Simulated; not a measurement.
# Optical spectrum of TlCl, level by level

Settings are changed, step by step, from a base run on TlCl. The cell comes from an older database entry, whose edges can differ from later determinations, mostly by under a per cent.

Calculated with an electronic-structure code; DFT, PBE, plane-wave PAW, default files, scalar-relativistic, independent-particle optical response without local fields.

The database entry behind the starting cell differs from later determinations by our own check (0.1 to 0.3 % short, probably kX units), so it need not match the best structure at ambient conditions.

In doubt: masses and optical values from hybrid runs of this build are listed as unsure, which bears on optical spectra.

## (1) The structure

It takes space group Pm-3m (No. 221, cubic). Conventional cell: a = 3.834 Å, b = 3.834 Å, c = 3.834 Å, α = 90.00°, β = 90.00°, γ = 90.00°. Nearest to Tl lie 8 Cl at 3.32 Å. Nearest to Cl lie 8 Tl at 3.32 Å. Farther neighbours and most contacts between anions are not listed.

## (2) Spectrum

The spectrum is a sum over vertical transitions between filled and empty bands at the fixed density, so many empty bands are needed.

The input, input.yaml:

```yaml
crystal:
  lattice:
    - [3.834, 0.0, 0.0]
    - [0.0, 3.834, 0.0]
    - [0.0, 0.0, 3.834]
  atoms:
    - { symbol: Tl, position: [0.0, 0.0, 0.0] }
    - { symbol: Cl, position: [0.5, 0.5, 0.5] }
kpoints:
  mp_grid: { grid: [6, 6, 6] }
scf:
  occupations: { method: fixed }
hamiltonian:
  xc: pbe
  pseudopotentials: { kind: paw }
output:
  optics:
    e_range: [0, 20]
    de: 0.05
    sigma: 0.15
    nscf_kmesh: { grid: [8, 8, 8] }
    bands: { spectra_wanted_up_to: 20 }
```

On the command line:

```sh
$ dft run input.yaml --threads 4 --pin off --max-ram 8192MiB --backend cpu --events-out ev --progress --plain --runs-dir out
```

Numbers of over 12 decimals in the logs are rounded to 6 here.

Log:

```text
[...]
Crystal: 2 atoms, lattice volume = 56.358 Å³
Basis set: ecut = 420 eV, 1141 PW (Γ)
Bands: 14, of which v1, the nominal top of the filled ones, is band 10 counted from 1 (9 counted from 0)
[...]
Space group: Pm-3m (ITA 221), of the structure as read, at distance tolerance 3.8e-5 Å
k-points: 20 of 216
[...]
preconditioner: auto → none  [insulator: Δε(μ)=2.064 eV  Ē_g=13.441 eV  n_scr=6 (ndim 8)  ℏωp=22.1 eV  f_vac=0.000  ε∞_Penn≈3.7]
[...]
SCF 1 converged in 10 iterations: F = -12525.598258 eV  dr2 = 8.15e-12
[...]
SCF converged after 10 iterations
Free energy (F): -12525.598258 eV
[...]
Fermi energy:    5.217028 eV
[...]
(head of the table of spectra)
# eps_inf(xx yy zz) = 5.875392 5.875392 5.875392
# eps_inf_bands = all
# eps_inf_summed_bands(xx yy zz) = 5.806679 5.806679 5.806679
# eps_inf_completed(xx yy zz) = 5.875392 5.875392 5.875392
# k_sum = mesh_cells
# eps2_relative_error = 0.0005
# eps_inf_relative_error = 0.0037
# f_sum_n_eff(xx yy zz) = 16.998456 16.998456 16.998456 of n_electrons = 20.000000
# f_sum_n_eff_momentum_only(xx yy zz) = 14.631436 14.631436 14.631436
# n_bands = 38
# n_bands_set_by = photon_energy
# valid_up_to_ev = 30.757997
# evaluated_top_ev = 49.300000
# all_electron_strengths = true
# band_completion = completed
# lanczos_steps = 7
# wanted_up_to_ev = 20.000000
# change_inside_cells = 0.0006 (estimated)
```

Elapsed: 4.5 s, on 4 threads of Intel Xeon Platinum 8488C (Sapphire Rapids), shared host; peak memory 0.61 GiB; 16 s of CPU time.

This step gave:

```
electronic dielectric constant ε∞, mean over x, y and z (by symmetry where fewer were run)                                                          : 5.875
absorption onset, first axis (α over 10⁴ cm⁻¹, or the direct gap if that lies higher)                                                               : 2.091 eV
main peak of Im epsilon, first axis                                                                                                                 : 5.107 eV
photocurrent from vertical transitions in a film 500 nm thick on a perfect mirror (two passes), AM1.5G, no front reflection, all carriers collected : 12.13 mA/cm²
least direct gap on the mesh                                                                                                                        : 2.075 eV
bands summed                                                                                                                                        : 38
spectra valid up to                                                                                                                                 : 30.76 eV
program's estimate of the k-sum error in Im epsilon                                                                                                 : 0.05 %
electrons in the f-sum                                                                                                                              : 17.00
```

The Im ε, any direction by photon energy; read off at these points:

```
photon energy (eV)  Im ε, any direction
              1.50                    0
              2.00               0.0904
              2.50                0.885
              3.00                 1.23
              3.50                 2.68
              4.00                 3.79
              4.50                 6.39
              5.00                 13.2
              5.10                 13.9
              5.50                 10.4
              6.00                 6.53
              6.50                 4.93
              7.00                 3.42
              7.50                 3.96
              8.00                 3.46
              8.50                 3.13
              9.00                0.974
              9.50                 1.59
             10.00                 2.55
             10.40                 3.12
             10.50                 2.98
             11.00                 1.71
             11.50                 1.26
             12.00                 1.13
             12.50                 1.25
             13.00                 1.86
             13.50                 1.81
             14.00                 1.79
             14.50                 1.76
             15.00                 1.24
             15.50                 1.35
             16.00                 1.15
             16.50                 1.34
             17.00                 1.18
             17.50                0.623
             18.00                0.488
             18.50                0.599
             19.00                0.652
             19.50                0.486
             20.00                0.302
```

## (3) Base functional on a coarse mesh, 6×6×6

To tell the functional's effect from that of the sum over k, the base functional is repeated as a sum at the points of a coarse mesh.

input.yaml, the sections that differ from step 2:

```yaml
kpoints:
  mp_grid: { grid: [5, 5, 5] }
scf:
  occupations: { method: fixed }
  n_extra_bands: 12
output:
  optics:
    e_range: [0, 12]
    de: 0.05
    sigma: 0.2
    nscf_kmesh: { grid: [6, 6, 6] }
    kdotp_interpolation: "off"
    bands: scf
# crystal, hamiltonian: as in step 2
```

Log:

```text
[...]
Crystal: 2 atoms, lattice volume = 56.358 Å³
Basis set: ecut = 420 eV, 1141 PW (Γ)
Bands: 22, of which v1, the nominal top of the filled ones, is band 10 counted from 1 (9 counted from 0)
[...]
k-points: 10 of 125
[...]
SCF 1 converged in 10 iterations: F = -12525.599024 eV  dr2 = 1.22e-12
[...]
SCF converged after 10 iterations
Free energy (F): -12525.599024 eV
[...]
Fermi energy:    4.910882 eV
[...]
(head of the table of spectra)
# eps_inf(xx yy zz) = 5.759820 5.759820 5.759820
# eps_inf_bands = summed_by_request
# eps_inf_summed_bands(xx yy zz) = 5.759820 5.759820 5.759820
# k_sum = mesh_points (output.optics.kdotp_interpolation: off)
# eps_inf_relative_error = 0.0282
# f_sum_n_eff(xx yy zz) = 11.287505 11.287505 11.287505 of n_electrons = 20.000000
# f_sum_n_eff_momentum_only(xx yy zz) = 10.934117 10.934117 10.934117
# n_bands = 22
# valid_up_to_ev = 15.322654
# evaluated_top_ev = 33.850000
# all_electron_strengths = true
```

The job ended after 0.91 s (4 threads; peak memory 0.34 GiB; 2.6 s of CPU time).

This step gave:

| Quantity | Value |
| --- | --- |
| electronic dielectric constant ε∞, mean over x, y and z (by symmetry where fewer were run) | 5.760 |
| bands summed | 22 |
| spectra valid up to | 15.32 eV |
| electrons in the f-sum | 11.29 |

The sum runs over mesh points 0.27 Å⁻¹ apart with no interpolation, so peaks are partly noise of the mesh and static values carry its error.

The runs together. Im ε against photon energy; read off at these points:

```
photon energy (eV)  base run  base functional on a coarse mesh, 6×6×6
              1.50         0                                   5.0e-4
              2.00    0.0904                                     1.68
              2.50     0.885                                   0.0212
              3.00      1.23                                    0.983
              3.50      2.68                                    0.890
              4.00      3.79                                     8.41
              4.50      6.39                                     6.79
              5.00      13.2                                     14.5
              5.10      13.9                                     13.5
              5.50      10.4                                     8.48
              5.80      7.15                                     12.7
              6.00      6.53                                     8.91
              6.50      4.93                                     4.40
              7.00      3.42                                     3.88
              7.50      3.96                                     5.08
              8.00      3.46                                     3.37
              8.50      3.13                                     2.40
              9.00     0.974                                     1.25
              9.50      1.59                                     2.50
             10.00      2.55                                     2.37
             10.40      3.12                                     2.37
             10.50      2.98                                     1.92
             11.00      1.71                                     3.03
             11.50      1.26                                     1.38
             12.00      1.13                                    0.611
             12.50      1.25                                        -
             13.00      1.86                                        -
             13.50      1.81                                        -
             14.00      1.79                                        -
             14.50      1.76                                        -
             15.00      1.24                                        -
             15.50      1.35                                        -
             16.00      1.15                                        -
             16.50      1.34                                        -
             17.00      1.18                                        -
             17.50     0.623                                        -
             18.00     0.488                                        -
             18.50     0.599                                        -
             19.00     0.652                                        -
             19.50     0.486                                        -
             20.00     0.302                                        -
```

ε∞ goes from 5.88 to 5.76 and the least direct gap hardly moves (2.075 to 2.075 eV), in 20 % of the base run's time. The lines are 0.2 eV wide here and 0.15 eV there, which moves peaks by itself. This run lacks the estimate for the higher bands; the summed bands alone gave 5.81 in the other.

## (4) Hybrid HSE06

With a share of exact exchange the empty bands move up; the electron-hole attraction is still left out at this level.

This step: DFT, HSE06, plane-wave PAW, default files, scalar-relativistic, independent-particle optical response without local fields.

Edit input.yaml of step 3 so:

```diff
@@ -14,3 +14,3 @@
 hamiltonian:
-  xc: pbe
+  xc: hse06
   pseudopotentials: { kind: paw }
@@ -22,3 +22,2 @@
     nscf_kmesh: { grid: [6, 6, 6] }
-    kdotp_interpolation: "off"
     bands: scf
```

Log:

```text
[...]
Crystal: 2 atoms, lattice volume = 56.358 Å³
Basis set: ecut = 420 eV, 1141 PW (Γ)
Bands: 22, of which v1, the nominal top of the filled ones, is band 10 counted from 1 (9 counted from 0)
[...]
k-points: 10 of 125
[...]
SCF 3 converged in 6 iterations: F = -12529.754691 eV  dr2 = 4.01e-12
[...]
SCF 4 converged in 2 iterations: F = -12529.754691 eV  dr2 = 5.48e-12
[...]
Free energy (F): -12529.754691 eV
[...]
Fermi energy:    4.346172 eV
[...]
(head of the table of spectra)
# eps_inf(xx yy zz) = 4.669404 4.669404 4.669404
# eps_inf_bands = summed_by_request
# eps_inf_summed_bands(xx yy zz) = 4.669404 4.669404 4.669404
# k_sum = mesh_points (a hybrid's exchange is known at the k-points alone)
# f_sum_n_eff(xx yy zz) = 12.568738 12.568738 12.568738 of n_electrons = 20.000000
# f_sum_n_eff_momentum_only(xx yy zz) = 9.591939 9.591939 9.591939
# n_bands = 22
# valid_up_to_ev = 15.032771
# evaluated_top_ev = 36.900000
# all_electron_strengths = true
```

Run time: 2.9 min. Hardware: 4 threads; peak memory 1.4 GiB; 11 min of CPU time.

Numbers from this step:

```
electronic dielectric constant ε∞, mean over x, y and z (by symmetry where fewer were run) : 4.669
least direct gap on the mesh                                                               : 2.833 eV
spectra valid up to                                                                        : 15.03 eV
electrons in the f-sum                                                                     : 12.57
```

The sum runs over mesh points 0.27 Å⁻¹ apart with no interpolation, so peaks are partly noise of the mesh and static values carry its error.

The Im ε has structure finer than the step of the table below, so its rows give means over 0.5 eV, whole bins alone (the curve runs from 0 to 12 eV). Peaks (eV: height): yardstick 2.10: 1.91, 3.25: 3.40, 4.00: 8.41, 5.00: 14.5, 5.80: 12.7, 7.45: 5.29, 10.15: 3.38; hybrid HSE06 4.15: 2.59, 4.95: 6.99, 5.95: 13.7, 6.85: 11.9, 8.55: 4.55, 9.35: 3.81, 11.55: 3.18.

The runs together. Table of Im ε by photon energy; means over each step:

```
photon energy (eV)  yardstick  hybrid HSE06
               1.0          0             0
               1.5     0.0157             0
               2.0       1.20        2.2e-5
               2.5      0.153         0.281
               3.0       1.36         0.719
               3.5       1.63        0.0116
               4.0       5.89          1.51
               4.5       6.23          1.29
               5.0       11.9          5.17
               5.5       9.18          4.08
               6.0       8.69          10.9
               6.5       4.03          7.91
               7.0       3.67          9.34
               7.5       4.45          3.63
               8.0       3.31          3.11
               8.5       2.53          4.29
               9.0       1.44          2.55
               9.5       1.99          3.11
              10.0       2.30          1.68
              10.5       2.17          1.84
              11.0       2.47          1.40
              11.5       1.31          2.51
```

Against “base functional on a coarse mesh, 6×6×6”: ε∞ goes from 5.76 to 4.67 and the least direct gap goes from 2.08 to 2.83 eV, at 194 times that run's time.

## (5) Functional LDA

Another local or semilocal functional on the same cell shows how much of the result is the choice of functional.

This step: DFT, LDA, plane-wave PAW, default files, scalar-relativistic, independent-particle optical response without local fields.

The input, input.yaml:

```yaml
crystal:
  lattice:
    - [3.834, 0.0, 0.0]
    - [0.0, 3.834, 0.0]
    - [0.0, 0.0, 3.834]
  atoms:
    - { symbol: Tl, position: [0.0, 0.0, 0.0] }
    - { symbol: Cl, position: [0.5, 0.5, 0.5] }
kpoints:
  mp_grid: { grid: [6, 6, 6] }
scf:
  occupations: { method: fixed }
hamiltonian:
  xc: lda
  pseudopotentials: { kind: paw }
output:
  optics:
    e_range: [0, 20]
    de: 0.05
    sigma: 0.15
    nscf_kmesh: { grid: [8, 8, 8] }
    bands: { spectra_wanted_up_to: 20 }
```

Log:

```text
[...]
Crystal: 2 atoms, lattice volume = 56.358 Å³
Basis set: ecut = 420 eV, 1141 PW (Γ)
Bands: 14, of which v1, the nominal top of the filled ones, is band 10 counted from 1 (9 counted from 0)
[...]
k-points: 20 of 216
[...]
SCF 1 converged in 8 iterations: F = -12192.388104 eV  dr2 = 2.59e-12
[...]
SCF converged after 8 iterations
Free energy (F): -12192.388104 eV
[...]
Fermi energy:    4.875179 eV
[...]
(head of the table of spectra)
# eps_inf(xx yy zz) = 6.276113 6.276113 6.276113
# eps_inf_bands = all
# eps_inf_summed_bands(xx yy zz) = 6.206608 6.206608 6.206608
# eps_inf_completed(xx yy zz) = 6.276113 6.276113 6.276113
# k_sum = mesh_cells
# eps2_relative_error = 0.0005
# eps_inf_relative_error = 0.0037
# f_sum_n_eff(xx yy zz) = 16.935236 16.935236 16.935236 of n_electrons = 20.000000
# f_sum_n_eff_momentum_only(xx yy zz) = 14.665074 14.665074 14.665074
# n_bands = 38
# n_bands_set_by = photon_energy
# valid_up_to_ev = 30.612665
# evaluated_top_ev = 49.050000
# all_electron_strengths = true
# band_completion = completed
# lanczos_steps = 7
# wanted_up_to_ev = 20.000000
# change_inside_cells = 0.0006 (estimated)
```

Wall time 4.5 s (4 threads); peak memory 0.61 GiB.

Numbers from this step:

- electronic dielectric constant ε∞, mean over x, y and z (by symmetry where fewer were run): 6.276
- absorption onset, first axis (α over 10⁴ cm⁻¹, or the direct gap if that lies higher): 1.884 eV
- main peak of Im epsilon, first axis: 4.958 eV
- photocurrent from vertical transitions in a film 500 nm thick on a perfect mirror (two passes), AM1.5G, no front reflection, all carriers collected: 16.71 mA/cm²
- least direct gap on the mesh: 1.863 eV
- bands summed: 38
- spectra valid up to: 30.61 eV
- electrons in the f-sum: 16.94

The Im ε has structure finer than the step of the table below, so its rows give means over 1 eV, whole bins alone (the curve runs from 0 to 20 eV). Peaks (eV: height): base run 5.1: 13.9, 10.4: 3.12; functional LDA 5.0: 14.5, 10.2: 3.16.

The runs together. Table of Im ε by photon energy; means over each step:

```
photon energy (eV)  base run  functional LDA
                 1         0               0
                 2     0.281           0.520
                 3      1.47            2.07
                 4      3.99            5.20
                 5      11.3            12.0
                 6      6.96            6.35
                 7      3.82            3.84
                 8      3.73            3.48
                 9      1.43            1.53
                10      2.50            2.74
                11      1.85            1.56
                12      1.10            1.21
                13      1.77            1.83
                14      1.84            1.70
                15      1.37            1.27
                16      1.19            1.25
                17      1.14           0.918
                18     0.526           0.532
                19     0.608           0.596
```

ε∞ goes from 5.88 to 6.28, the least direct gap goes from 2.07 to 1.86 eV, the onset goes from 2.09 to 1.88 eV and the main peak goes from 5.11 to 4.96 eV, at about the same cost.

(Part 1 of 2 ends here.)

[Logs are printed without paths, hosts, clocks, repeated set-up lines and the standing remarks that a program may print on its own settings, such as how far it seeks lower states.]

[Hosts, paths, dates, database ids (printed as entryN), source tags and the programs' standing remarks are cut or masked in the printed files.]
